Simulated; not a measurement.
# As_C (−1) in a 128-atom cell of C (Fd-3m), part 2 of 2

Wanted: the geometry of As_C at charge −1 in C (Fd-3m), and the states that it brings. We take a cell of 128 host atoms with 1 C taken out and 1 As put in.

Plane-wave PAW DFT, PBEsol; relaxation and single points of a defect supercell at fixed charge in a uniform background.

So far: Set-up; Relaxing the atoms, PBEsol.

### Step 3. Single point on the relaxed structure

Level of this step: plane-wave PAW DFT, PBEsol; single point of a charged defect supercell on the structure relaxed with PBEsol; PAW set soft_1.

The relaxed structure is kept and the sampling changed to a 2×2×2 shifted mesh. This run also reports how far each state near the gap is spread, and the spin density at the nuclei.

The sampling is now a 2×2×2 shifted mesh.

Contents of qm1_M2.point/input.yaml:

```yaml
crystal:
  checkpoint: "../qm1_M2.relax.run"
  host: checkpoint
total_charge: -1
basis:
  ecutwfc: 420
  xc_grid: 2
hamiltonian:
  xc: pbesol
  pseudopotentials: { kind: paw, paw: { folder: soft_1 }, xc_functional: pbe }
kpoints:
  mp_grid: { grid: [2, 2, 2], shift: [0.5, 0.5, 0.5] }
magnetization:
  spin_polarized: true
  initial_magnetization: 2
  spin_locking: { lock_magnetization: hard }
scf:
  occupations: { method: fermi_dirac, width: 0.01 }
  max_iter: 80
output:
  forces: true
  eigenvalues: true
  charged_corrections:
    epsilon: 5.87
    static_epsilon: 5.87
    defect_position: [0.5, 0.5, 0.5]
  eigenstates: { localisation: true }
  populations: true
  efg: {}
checkpoint:
  read: "../qm1_M2.relax.run"
  write: "../qm1_M2.point.run"
  compress: false
  write_wavefunctions: false
  write_every: 100000
```

Command:

```
> dft run input.yaml --threads 4 --pin off --max-ram 7536MiB --backend cpu --events-out ev --progress --plain --runs-dir out
```

Numbers of over 12 decimals in the logs are rounded to 6 here.

Log:

```text
[...]
Warning: the atoms were moved onto the symmetric positions of the space group found under crystal.symmetry.tolerance 1.0e-5 (fractional; [...]
Warning: checkpoint.read: the run can stay near the saved state's solution: 61 site(s) moved relative to the saved geometry (max |Δs| = 3.785e-6 fractional); [...]
crystal.checkpoint: the structure is that of <dir>, a `relax` run, at its step 14: its result, under pbesol at a charge of -1 e; 128 atoms read, 0 with a starting moment; crystal.structure_sha256 for this input is
[...]
Crystal: 128 atoms, lattice volume = 718.100 Å³
Basis set: ecut = 420 eV, 14163 PW (Γ), exchange–correlation on 144×144×144 points (8 copies of the dense FFT grid, shifted against one another)
Bands: 391, of which v1, the nominal top of the filled ones, is band 262 counted from 1 (261 counted from 0)
Symmetry: 2 space group operations
[...]
k-points: 3 of 8 (time reversal used)
[...]
Starting moments: Σ|m| = 2 μB on 128 of 128 sites; this step starts from the density that it was given
[...]
iter 1 solved again at ethr=2.91e-5 eV; its pass at ethr=3.10e-3 eV (dr2=1.52e-1 eV) is discarded
[...]
SCF iter   8: F=-36111.550937 eV  HF=-36111.550937 eV  |F-HF|=1.45e-9  |Δ(HF+E_count)|=   1.32e-8  Δρ=3.29e-7 (↑2.89e-7 ↓3.29e-7)  dr2=2.82e-9  dr2_m=1.23e-10  M=2.000 μB ∫|m|=2.000 μB  ethr=1.17e-11  ⟨swp⟩=3.0  Hψ=5514  notcnv=0
SCF 1 converged in 8 iterations: F = -36111.550937 eV  dr2 = 2.82e-9
[...]
SCF converged after 8 iterations
Stability checked in part: among states of this total moment the steps that led to this state did not find it unstable. No probe was made; neither looks for a lower state of another moment (fixed_total_moment; see scf.lower_state_search)
Magnetization: 2.0000 μB (263.0000 up, 261.0000 down)
Absolute magnetization: 2.0001 μB (∫|ρ↑−ρ↓|, with the PAW one-centre terms)
[...]
Per-site moments (μB) at R_I (Å): [(0.00353634, 0.633147), (0.00389274, 0.634302), (0.00406092, 0.632949), [... 125 left out ...]
Free energy (F): -36111.550937 eV
[...]
Internal energy: -36111.550672 eV  (E = F + TS)
E sigma→0 (E₀):  -36111.550804 eV
Entropy (-TS):   -0.000265 eV (-0.002 meV/atom)
Fermi energy:    17.984772 (↑ 18.117159, ↓ 15.751506) eV
[...]
--- Forces (eV/Å), atoms counted from 1 ---
  atom   1  C      0.01270893     0.01270893     0.15340248
  atom   2  C     -0.03100407    -0.03100407    -0.00159754
  [... 51 atoms left out ...]
  atom  54  C     -0.31737735     0.13709150    -0.19352776
  [... 23 atoms left out ...]
  atom  78  C      0.13709150    -0.31737735    -0.19352776
  [... 4 atoms left out ...]
  atom  83  C     -0.11843979    -0.11843979     0.21754177
  atom  84  C      0.12499433     0.12499433    -0.45396677
  atom  85  As     0.10583475     0.10583475     0.94080940
  atom  86  C     -0.00418469    -0.00418469    -0.02174076
  atom  87  C      0.14243171     0.14243171     0.13091647
  [... 5 atoms left out ...]
  atom  93  C      0.03947742    -0.03370307    -0.07189245
  [... 21 atoms left out ...]
  atom 115  C      0.02904830     0.32352292    -0.15146506
  [... 1 atom left out ...]
  atom 117  C     -0.03370307     0.03947742    -0.07189245
  [... 11 atoms left out ...]
  max |Σ_I F_I| component: 6.15e-6 eV/Å
--- PAW observables at the nuclei: V_zz in 10²¹ V/m², potentials from the cell's mean, atoms counted from 1 ---
  [... 106 lines on atoms farther from the defect left out ...]
  atom  54  C  V_zz =    -0.304527   η = 0.5137   by run symmetry: allowed
            electrostatic potential = -419.836345 V   contact ρ = 860.438588 e/Å³   contact ρ_s (e/Å³): all electrons +0.266372, valence +0.278305
  [... 46 lines on atoms farther from the defect left out ...]
  atom  78  C  V_zz =    -0.304527   η = 0.5137   by run symmetry: allowed
[...]
atom  83  C  V_zz =    -0.452170   η = 0.5886   by run symmetry: allowed
[...]
atom  84  C  V_zz =    -0.402159   η = 0.3375   by run symmetry: allowed
[...]
atom  85  As V_zz =    +0.953141   η = 0.0207   by run symmetry: allowed
[...]
atom  86  C  V_zz =    -0.457052   η = 0.0073   by run symmetry: allowed
[...]
atom  87  C  V_zz =    -0.388314   η = 0.4788   by run symmetry: allowed
[...]
atom  93  C  V_zz =    -0.421653   η = 0.5746   by run symmetry: allowed
[...]
atom 115  C  V_zz =    -0.526194   η = 0.3940   by run symmetry: allowed
[...]
atom 117  C  V_zz =    -0.421653   η = 0.5746   by run symmetry: allowed
[...]
--- Charged-cell corrections in eV (Makov–Payne, q = -1.000 e, ε = 5.870) ---
[...]
E_corr1          = +0.395605  (monopole, q²α_M/2εL)
[...]
--- Band table (eV; the first three rows and the last of 6) ---
[...]
[... further k-points left out ...]
--- Löwdin populations: 128 sites ---
  site symbol       q [e]    m [muB]
     0      C      3.9947     0.0086
     1      C      3.9960     0.0100
  [... 51 atoms left out ...]
    53      C      4.1832     0.0319
  [... 23 atoms left out ...]
    77      C      4.1832     0.0319
  [... 4 atoms left out ...]
    82      C      4.0060     0.0222
    83      C      4.1901     0.0420
    84     As     13.7831     0.1342
    85      C      4.1951     0.0269
    86      C      4.0021     0.0160
  [... 5 atoms left out ...]
    92      C      4.0001     0.0141
  [... 21 atoms left out ...]
   114      C      3.9998     0.0149
  [... 1 atom left out ...]
   116      C      4.0001     0.0141
  [... 11 atoms left out ...]
  spilling = 0.003546 (of n_electrons = 524.000000)
```

Wall time 3.2 min (4 threads of Arm Neoverse V1, shared host); peak memory 5.4 GiB.

In the SCF lines HF is the Harris–Foulkes energy and dr2 the Hartree energy of the density residual, in eV; the loop may stop once dr2 is under the threshold and the program's other checks hold. Hψ counts applications of the Hamiltonian.

Under PBEsol at a 2×2×2 shifted mesh the largest force component on this structure is 0.94 eV/Å, so it isn't at rest in these settings.

From eigenstates.tsv, first k-point; energies on the run's zero. The participation number counts the atoms that a state is spread over, of 128; bands count from 0.

```csv
spin,band,energy (eV),occupation,participation,largest share on,share
down,255,12.383,1.00,84.2,C86,0.04
down,256,12.572,1.00,117.2,C54,0.02
down,257,12.586,1.00,112.4,C84,0.02
down,258,13.099,1.00,124.5,C86,0.01
down,259,13.578,1.00,126.3,C30,0.01
down,260,13.589,1.00,125.7,C84,0.01
down,261,18.048,0.00,55.9,As85,0.08
down,262,18.135,0.00,77.9,As85,0.06
down,263,18.212,0.00,97.6,As85,0.04
down,264,18.284,0.00,118.2,C86,0.02
down,265,18.295,0.00,121.1,C86,0.01
up,257,12.564,1.00,114.0,C84,0.02
up,258,13.077,1.00,124.9,C86,0.01
up,259,13.560,1.00,126.4,C30,0.01
up,260,13.569,1.00,125.9,C84,0.01
up,261,17.936,1.00,46.2,As85,0.10
up,262,18.057,1.00,67.3,As85,0.07
up,263,18.165,0.01,91.9,As85,0.05
up,264,18.246,0.00,117.6,C86,0.02
up,265,18.259,0.00,122.4,C86,0.01
up,266,18.259,0.00,121.4,C86,0.01
up,267,18.488,0.00,110.8,As85,0.02
```

Under PBEsol at the first k-point of a 2×2×2 shifted mesh, the highest filled state is spin up, spread over 67 of 128 atoms, and the lowest empty one, 0.01 eV below it, is spin down, spread over 56 of 128 atoms.

Valence electrons by atom (Löwdin), nearest atoms first, with the excess over far atoms of the same element, which can also hold differences between inequivalent host sites (the log counts sites from 0):

```csv
atom,distance from the centre (Å),electrons,excess
As85,0.06,13.783,-
C86,1.73,4.195,0.199
C84,1.77,4.190,0.194
C78,1.79,4.183,0.188
C54,1.80,4.183,0.188
C87,2.55,4.002,0.006
C117,2.55,4.000,0.005
C93,2.55,4.000,0.005
```

The atoms' spheres hold 0.70 of the 2 μB, none over 0.03 μB.

Isotropic hyperfine couplings from the contact spin densities (Fermi contact term with core polarisation, no dipolar part), the largest:

```csv
atom,isotope,distance from the centre (Å),contact spin density (e/Å³),A (MHz)
As85,75As,0.06,2.82,160.5
C84,13C,1.77,0.375,31.2
C86,13C,1.73,0.296,24.7
C48,13C,2.95,0.294,24.5
C83,13C,2.56,0.288,24.0
C60,13C,2.96,0.284,23.7
C108,13C,2.95,0.284,23.7
C53,13C,2.57,0.269,22.4
C77,13C,2.57,0.269,22.4
C54,13C,1.80,0.266,22.2
```

From the caveats of place-levels on the PBEsol run of this state at a 2×2×2 shifted mesh, each cut to its opening words:

- charge −1 (2 μB): it parts from the run at its places by a charge that spreads by about 3 Å along one vector (1.4 Å or more is wide), by its potential at epsilon 5.87, taken for [...]
- charge −1 (2 μB): a band-filling correction moves a carrier to the host's band edge, which changes its energy by -0.435 eV
- charge −1 (2 μB): its moments are held at its close (magnetization.spin_locking), by a field of 0.073 eV a Bohr magneton, and its energy and levels are of the state that this [...]

### Step 4. Summary of results

| Quantity | Value |
| --- | --- |
| charge | −1 |
| total moment | 2.00 μB, locked in the input |
| energy gained in the first finished relaxation of this state as set up | 12.63 eV, from the randomly displaced start |
| largest displacement from the ideal sites | 0.25 Å |
| neighbours of As85 | C 1.76, C 1.76, C 1.78, C 1.79, C 2.52, C 2.52, C 2.54, C 2.55, C 2.55, C 2.58 Å |
| move of As85 off its site | 0.06 Å |
| highest filled state at the first k-point | spin up, spread over 67 of 128 atoms |
| lowest empty state at the first k-point | 0.01 eV below it, spin down, spread over 56 of 128 atoms |

What this shows: At charge −1 the cell relaxes by 12.63 eV from its start (a figure that depends in part on that start) in its first finished relaxation; after the last one (PBEsol) atoms stand up to 0.25 Å from the ideal sites; at the first k-point the highest filled state is spread over 67 of 128 atoms and the lowest empty one lies 0.01 eV below it. place-levels (PBEsol) holds charge −1 at 2 μB (lowest) and 0 μB (0.04 eV over the lowest), and puts (0/−1) at 4.05 eV (with band filling) above the valence top, with a gap of 4.02 eV. The energy fell by 12.628 eV from the randomly displaced start; against the sites as typed, C54 ends farthest off, by 0.25 Å, once the mean shift is taken out. Against a neutral run at the same places, place-levels reads the difference in charge as wide (3.03 Å where it is widest against the cell, wide from 1.42 Å); the carrier so read can be that of either run. Under PBEsol at a 2×2×2 shifted mesh, the place-levels run that reads this state adds a band-filling term of -0.43 eV, which it does where it finds carriers beyond a band edge of the host. Under PBEsol the spin or a carrier reads as spread out; as far as it is, those hyperfine couplings shrink as the cell grows and aren't those of a centre alone. Limits: PBEsol makes the gap too small and tends to spread out bound carriers; force components of up to 0.94 eV/Å remain in a run at the final settings.

[Logs are printed without paths, hosts, clocks, repeated set-up lines and the standing remarks that a program may print on its own settings, such as how far it seeks lower states.]

[Hosts, paths, dates, database ids (printed as entryN), source tags and the programs' standing remarks are cut or masked in the printed files.]

[A defect's name tells the site on which it was built; relaxed atoms can leave that site.]

[For some hosts the program warned that the k-mesh of the response run may be too coarse for force constants and the static dielectric constant; such warnings are not shown here.]
